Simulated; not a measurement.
Computed results, one entry a study.

```json
{"subject": "Quasi-harmonic thermodynamics of AlAs (F-43m)", "lattice_ang": [[0.0, 2.8145, 2.8145], [2.8145, 0.0, 2.8145], [2.8145, 2.8145, 0.0]], "atoms": [["Al", 0.0, 0.0, 0.0], ["As", 0.25, 0.25, 0.25]], "method": "DFT LDA, scalar-relativistic, plane waves, PAW", "program": "unnamed code", "settings_of_one_run": "cutoff 487.2 eV, 12×12×12 k-mesh, fixed occupations, search for lower states off, highest temperature 800 K, menu sort converge, 4×4×4 q-mesh, PAW set soft 2", "cost": "7 runs, 28 min in all on 4 threads of Arm Neoverse V2, shared host (the runs of this entry)", "notes": "The program’s warnings: phonon interpolation lacks quadrupole term and thermal expansion settings.", "results": {"settings_of_these_figures": "LDA, 487.2 eV, k 12×12×12, q 4×4×4", "volume_expansion_coefficient_at_298_k": "12.22 1e-6/K", "c_p_at_298_k": "22.04 J/mol-atom/K", "entropy_at_298_k": "27.44 J/mol-atom/K", "isothermal_bulk_modulus_at_298_k": "72.67 GPa", "grueneisen_parameter_at_298_k": "0.5453", "volume_at_298_k": "22.43 Å³/atom", "principal_linear_expansion_coefficients_at_298_k": "4.073, 4.073, 4.073 1e-6/K"}}
```

[Logs are printed without paths, hosts, clocks, repeated set-up lines and the standing remarks that a program may print on its own settings, such as how far it seeks lower states.]

[Hosts, paths, dates, database ids (printed as entryN), source tags and the programs' standing remarks are cut or masked in the printed files.]

[A step with changed settings may run another functional than the one named; its input shows which.]
